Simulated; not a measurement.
# Angle-resolved view of bilayer Nb2CS2, part 3 of 4

Wanted: the bands by layer, the work function or ionisation potential, and valence spectra of bilayer Nb2CS2.

DFT, PBEsol, plane-wave PAW, default files, scalar-relativistic (the session's first sound run).

So far, work function, upper face (eV): step 2 (relaxing the atoms) 5.83.

## Step 3: Layer-resolved bands, DOS and potential (continued)

Sums over each group's atoms; left-over states aren't shared out by site. Site centres, by row:

| group | element | shell | occupied states | centre of occupied part (eV) | centre up to the window's top (eV) |
| --- | --- | --- | --- | --- | --- |
| layer 1 | S | 3s | 1.739 | -11.59 | -11.51 |
| layer 1 | S | 3p | 4.286 | -3.153 | -2.845 |
| layer 2 | Nb | 5s | 0.5077 | -9.406 | -9.139 |
| layer 2 | Nb | 4d | 4.004 | -4.432 | -2.972 |
| layer 3 | C | 2s | 1.232 | -10.43 | -10.32 |
| layer 3 | C | 2p | 3.147 | -4.217 | -3.796 |
| other layers | Nb | 5s | 1.527 | -9.412 | -9.144 |
| other layers | Nb | 4d | 12.03 | -4.422 | -2.97 |
| other layers | S | 3s | 5.215 | -11.61 | -11.51 |
| other layers | S | 3p | 12.84 | -3.267 | -2.965 |
| other layers | C | 2s | 1.232 | -10.43 | -10.32 |
| other layers | C | 2p | 3.147 | -4.217 | -3.796 |

Recipe: projected DOS times atomic cross section and asymmetry factor (unpolarised light, 54.7° from the beam), occupied states only, Fermi edge at 77 K, a Lorentzian width of 0.1 eV growing by 0 eV per eV of binding energy, and a resolution of 0.45 eV. Each atom is damped by exp[−depth/(λ cos θ)], θ = 30° from the normal, λ from the universal curve. Curves are cut 10 eV under the photon energy, above any shell that the free atom's threshold puts out of reach, or at the lower edge of the window: 11.2 eV at 21.2 eV, 15.9 eV at 40.8 eV, 15.9 eV at 600 eV, 15.9 eV at 1486.7 eV and 15.9 eV at 8047.8 eV. A star in tables and legends marks shells that hold the states left over by the projection (0.8 % of the filled ones), a stand-in for orbitals that the files don't project on. Matrix elements of the solid and inelastic losses aren't modelled, nor non-dipole terms, which matter above 3 keV.

How the area divides among the shells (%):

| shell | 21.2 eV | 40.8 eV | 600 eV | 1486.7 eV | 8047.8 eV |
| --- | --- | --- | --- | --- | --- |
| S 3s | 0.0 | 6.3 | 19.4 | 30.0 | 61.9 |
| S 3p | 16.9 | 10.1 | 25.6 | 19.1 | 8.6 |
| Nb 5s | 0.0 | 0.2 | 0.9 | 1.8 | 8.4 |
| Nb 4d | 66.9 | 60.8 | 49.5 | 45.2 | 17.5 |
| C 2s | 1.0 | 4.6 | 3.8 | 3.3 | 2.9 |
| C 2p | 15.1 | 17.9 | 0.7 | 0.3 | 0.0 |

Cross sections used, in Mb an electron:

| shell | 21.2 eV | 40.8 eV | 600 eV | 1486.7 eV | 8047.8 eV |
| --- | --- | --- | --- | --- | --- |
| S 3s | - | 0.21 | 0.0063 | 9.8e-4 | 1.5e-5 |
| S 3p | 1.1 | 0.14 | 0.0034 | 2.5e-4 | 8.4e-7 |
| Nb 5s | 0.024 | 0.027 | 9.7e-4 | 2.0e-4 | 7.0e-6 |
| Nb 4d | 5.1 | 1.1 | 0.0071 | 6.5e-4 | 1.8e-6 |
| C 2s | 0.58 | 0.56 | 0.0035 | 3.1e-4 | 2.0e-6 |
| C 2p | 2.7 | 0.84 | 2.7e-4 | 9.8e-6 | 1.2e-8 |

Regions along c: top from 19.3 to 25.5 Å, middle from 12.4 to 16.8 Å.

States with weight above 0.08 nearest the zero at K of the zone, within the window kept, -6.7 to 2.1 eV (levels that the program groups as degenerate share a row):

| E (eV) | weight, total | weight, top | weight, middle |
| --- | --- | --- | --- |
| -3.98 | 2.00 | 0.08 | 1.20 |
| -3.66 | 1.00 | 0.18 | 0.05 |
| -3.62 | 1.00 | 0.18 | 0.08 |
| -3.35 | 2.00 | 0.76 | 0.02 |
| -3.21 | 2.00 | 0.95 | 0.01 |
| -2.75 | 2.00 | 0.04 | 1.30 |
| 0.60 | 1.00 | 0.18 | 0.18 |
| 0.82 | 2.00 | 0.41 | 0.23 |
| 0.85 | 2.00 | 0.32 | 0.16 |
| 0.92 | 1.00 | 0.24 | 0.12 |

States with weight above 0.08 nearest the zero at Γ of the zone, within the window kept, -6.7 to 2.1 eV (levels that the program groups as degenerate share a row):

| E (eV) | weight, total | weight, top | weight, middle |
| --- | --- | --- | --- |
| -2.07 | 2.00 | 0.48 | 0.49 |
| -1.11 | 1.00 | 0.22 | 0.31 |
| -0.86 | 2.00 | 0.36 | 0.19 |
| -0.84 | 2.00 | 0.38 | 0.17 |
| -0.15 | 1.00 | 0.20 | 0.13 |
| -0.10 | 2.00 | 0.45 | 0.73 |
| 0.02 | 2.00 | 0.43 | 0.76 |
| 0.30 | 1.00 | 0.11 | 0.34 |
| 1.51 | 2.00 | 0.44 | 0.19 |
| 1.51 | 2.00 | 0.44 | 0.18 |

States with weight above 0.08 nearest the zero at M of the zone, within the window kept, -6.7 to 2.1 eV (levels that the program groups as degenerate share a row):

| E (eV) | weight, total | weight, top | weight, middle |
| --- | --- | --- | --- |
| -2.29 | 1.00 | 0.26 | 0.34 |
| -2.13 | 1.00 | 0.38 | 0.07 |
| -2.04 | 1.00 | 0.33 | 0.14 |
| -1.87 | 1.00 | 0.06 | 0.51 |
| -1.37 | 1.00 | 0.25 | 0.27 |
| -1.19 | 1.00 | 0.19 | 0.37 |
| 1.54 | 1.00 | 0.19 | 0.15 |
| 1.60 | 1.00 | 0.19 | 0.14 |
| 1.93 | 1.00 | 0.23 | 0.03 |
| 1.93 | 1.00 | 0.22 | 0.03 |

The largest force component on a free atom is 0.237 eV/Å. The relaxation held a dispersion term that this run leaves out, so the two needn't agree; the term doesn't enter the levels. The work function differs by 0.18 eV from that of the relaxation's coarser mesh, a measure of the mesh error. At the Fermi level the DOS is 3.21 states/eV a cell, and on the broadened curves Nb 4d holds 51 % of the total there.

## Step 4: With spin–orbit coupling

This step: DFT, PBEsol, plane-wave PAW, default files, with spin-orbit coupling.

Spin–orbit coupling splits and shifts levels of heavy atoms, so the bands are solved again with spinors.

input.yaml reads:

```yaml
crystal:
  lattice:
    - [3.269, 0.0, 0.0]
    - [-1.6345, 2.831037045, 0.0]
    - [0.0, 0.0, 29.239302]
  atoms:
    - { symbol: S, position: [0.6666666667, 0.3333333333, 0.7352270418] }
    - { symbol: Nb, position: [0.3333333333, 0.6666666667, 0.6798600392] }
    - { symbol: C, position: [0.0, 0.0, 0.6400770638] }
    - { symbol: Nb, position: [0.6666666667, 0.3333333333, 0.5998562337] }
    - { symbol: S, position: [0.3333333333, 0.6666666667, 0.5447795982] }
    - { symbol: S, position: [0.6666666667, 0.3333333333, 0.4552204018] }
    - { symbol: Nb, position: [0.3333333333, 0.6666666667, 0.4001437663] }
    - { symbol: C, position: [0.0, 0.0, 0.3599229362] }
    - { symbol: Nb, position: [0.6666666667, 0.3333333333, 0.3201399608] }
    - { symbol: S, position: [0.3333333333, 0.6666666667, 0.2647729582] }
kpoints:
  mp_grid: { grid: [12, 12, 1] }
  band_path:
    path:
      - [0.3333333333333, 0.3333333333333, 0.0]
      - [0.0, 0.0, 0.0]
      - [0.5, 0.0, 0.0]
      - [0.3333333333333, 0.3333333333333, 0.0]
    npoints: 20
scf:
  occupations: { method: fermi_dirac, width: 0.02 }
  n_extra_bands: 20
hamiltonian:
  xc: pbesol
  pseudopotentials: { kind: paw_fr }
output:
  forces: true
  write_potential: true
  volumetric_format: []
  fatbands: true
magnetization:
  noncollinear: true
  spin_orbit: true
```

Started as:

```console
> dft run input.yaml --threads 2 --pin off --max-ram 6144MiB --backend cpu --events-out ev --progress --plain --runs-dir out
```

Numbers of over 12 decimals in the logs are rounded to 6 here.

The program printed:

```text
[...]
non-collinear run that drives no moment, with spin-orbit: no starting moment large enough to seed its density (crystal.atoms[].spin), no starting occupations that ask for one, no magnetisation constraint and no magnetic field, so the semilocal B_xc is pinned to zero
Crystal: 10 atoms, lattice volume = 270.600 Å³
Basis set: ecut = 420 eV, 5389 PW (Γ), exchange–correlation on 48×48×400 points (8 copies of the dense FFT grid, shifted against one another)
Bands: 104, of which v1, the nominal top of the filled ones, is band 84 counted from 1 (83 counted from 0)
Symmetry: 12 space group operations + 12 with time reversal
[...]
k-points: 19 of 144
Projection manifold: j_resolved (fully-relativistic pseudo-atomic orbitals)
[...]
SCF iter   1: F=—  HF=-22038.916806 eV  |F-HF|=—  |Δ(HF+E_count)|=         —  Δρ=9.79e-2  dr2=3.98e1  dr2_m=0.00e0 (ungated)  ethr=3.10e-3  |M|=0.00e0 ∫|m|=0.00e0 μB  |m|>n=0.0e0 m-floor=0.0e0 τ_xc=0.0e0  β_m=1.00  ⟨swp⟩=8.0  Hψ=5459  notcnv=0  defer=40
[...]
spin=Noncollinear: LDOS preconditioning applied to the charge; magnetization (m_x, m_y, m_z) channels mix plain (no charge-response kernel on spin).
SCF iter   2: F=—  HF=-22034.583029 eV  |F-HF|=—  |Δ(HF+E_count)|=    4.33e0  Δρ=8.77e-2  dr2=2.85e1  dr2_m=0.00e0 (ungated)  ethr=3.10e-3  |M|=0.00e0 ∫|m|=0.00e0 μB  |m|>n=0.0e0 m-floor=0.0e0 τ_xc=0.0e0  β_m=0.78  ⟨swp⟩=4.9  Hψ=2586  notcnv=0  defer=244
[...]
SCF iter  10: F=-22028.378177 eV  HF=-22028.378177 eV  |F-HF|=8.72e-9  |Δ(HF+E_count)|=   7.20e-9  Δρ=1.06e-6  dr2=1.59e-8  dr2_m=0.00e0 (ungated)  ethr=1.19e-10  |M|=0.00e0 ∫|m|=0.00e0 μB  |m|>n=0.0e0 m-floor=0.0e0 τ_xc=0.0e0  ⟨swp⟩=20.7  Hψ=9033  notcnv=0
SCF 1 converged in 10 iterations: F = -22028.378177 eV  dr2 = 1.59e-8
[...]
SCF converged after 10 iterations
Magnetization: |M| = 0.0000 μB,  M = (+0.0000, +0.0000, +0.0000) μB
Absolute magnetization: 0.0000 μB (∫|m|)
  site 0: m = (+0.0000, +0.0000, +0.0000) μB, |m| = 0.0000 μB  (R = 1.03 Å)
  site 1: m = (+0.0000, +0.0000, +0.0000) μB, |m| = 0.0000 μB  (R = 0.91 Å)
  site 2: m = (+0.0000, +0.0000, +0.0000) μB, |m| = 0.0000 μB  (R = 0.91 Å)
  site 3: m = (+0.0000, +0.0000, +0.0000) μB, |m| = 0.0000 μB  (R = 0.92 Å)
  site 4: m = (+0.0000, +0.0000, +0.0000) μB, |m| = 0.0000 μB  (R = 1.02 Å)
  site 5: m = (+0.0000, +0.0000, +0.0000) μB, |m| = 0.0000 μB  (R = 1.02 Å)
  site 6: m = (+0.0000, +0.0000, +0.0000) μB, |m| = 0.0000 μB  (R = 0.92 Å)
  site 7: m = (+0.0000, +0.0000, +0.0000) μB, |m| = 0.0000 μB  (R = 0.91 Å)
  site 8: m = (+0.0000, +0.0000, +0.0000) μB, |m| = 0.0000 μB  (R = 0.91 Å)
  site 9: m = (+0.0000, +0.0000, +0.0000) μB, |m| = 0.0000 μB  (R = 1.03 Å)
Free energy (F): -22028.378177 eV
[...]
Internal energy: -22028.372586 eV  (E = F + TS)
E sigma→0 (E₀):  -22028.375382 eV
Entropy (-TS):   -0.005592 eV (-0.559 meV/atom)
Fermi energy:    4.847768 eV
[...]
--- Forces (eV/Å), atoms counted from 1 ---
  atom   1  S      0.00000000    -0.00000000     0.05468362
  atom   2  Nb     0.00000000     0.00000000     0.23723535
  atom   3  C     -0.00000000    -0.00000000    -0.03117713
  atom   4  Nb     0.00000000    -0.00000000    -0.00070116
  atom   5  S      0.00000000     0.00000000    -0.01154376
  atom   6  S      0.00000000    -0.00000000     0.01154376
  atom   7  Nb    -0.00000000     0.00000000     0.00070116
  atom   8  C      0.00000000     0.00000000     0.03117713
  atom   9  Nb     0.00000000    -0.00000000    -0.23723535
  atom  10  S     -0.00000000     0.00000000    -0.05468362
  max |Σ_I F_I| component: 1.81e-19 eV/Å
--- Band table (eV; the first three rows and the last of 19) ---
  k-point 0: bands = [... 80 lower, 4.6941, 4.6941, 4.7149, 4.7149, 4.7903, 4.7903, 4.8250, 4.8250, ... 16 higher]
  k-point 1: bands = [... 80 lower, 4.3809, 4.3809, 4.4473, 4.4473, 5.0051, 5.0051, 5.1185, 5.1185, ... 16 higher]
  k-point 2: bands = [... 80 lower, 3.8222, 3.8222, 3.9940, 3.9940, 5.2183, 5.2183, 5.3201, 5.3201, ... 16 higher]
  k-point 18: bands = [... 80 lower, 5.4488, 5.4488, 5.6567, 5.6567, 5.6837, 5.6837, 5.6884, 5.6884, ... 16 higher]
```

Wall time 7.4 min (2 threads of Arm Neoverse V2, shared host); peak memory 2.1 GiB.

Numbers from this step:

```yaml
free_energy: -22028.3782 eV
energy_at_zero_smearing: -22028.3754 eV
smearing_term_ts: 0.005592 eV
fermi_energy: 4.848 eV
work_function_upper_face: 5.652 eV
work_function_lower_face: 5.652 eV
```

Electronic bands along the path, in eV, zero at the Fermi level; # counts the bands kept:

| point | #25 | #26 | #27 | #28 | #29 | #30 | #31 | #32 |
| --- | --- | --- | --- | --- | --- | --- | --- | --- |
| K | 0.60 | 0.60 | 0.81 | 0.81 | 0.84 | 0.84 | 0.84 | 0.84 |
| halfway | -0.55 | -0.55 | -0.24 | -0.24 | -0.22 | -0.22 | -0.14 | -0.14 |
| Γ | -0.15 | -0.15 | -0.13 | -0.13 | -0.06 | -0.06 | -0.02 | -0.02 |
| halfway | -1.44 | -1.44 | -1.29 | -1.29 | 0.66 | 0.66 | 0.72 | 0.72 |
| M | -1.37 | -1.37 | -1.18 | -1.18 | 1.54 | 1.54 | 1.60 | 1.60 |
| halfway | -0.69 | -0.69 | -0.57 | -0.57 | 1.54 | 1.54 | 1.54 | 1.54 |
| K | 0.60 | 0.60 | 0.81 | 0.81 | 0.84 | 0.84 | 0.84 | 0.84 |

The two runs compared:

| quantity | this run | base run | difference |
| --- | --- | --- | --- |
| work function, upper face (eV) | 5.6522 | 5.653 | -8.0e-4 |
| work function, lower face (eV) | 5.6522 | 5.653 | -8.0e-4 |

Of the bands kept, 8 cross the Fermi level on this path (spinor bands, one electron each).

(Part 3 of 4 ends here.)

[Logs are printed without paths, hosts, clocks, repeated set-up lines and the standing remarks that a program may print on its own settings, such as how far it seeks lower states.]

[Hosts, paths, dates, database ids (printed as entryN), source tags and the programs' standing remarks are cut or masked in the printed files.]

[Maps of the electrostatic potential energy from the program leave out the sawtooth potential of an applied field or a dipole correction, so their vacuum need not be flat; work functions include it.]
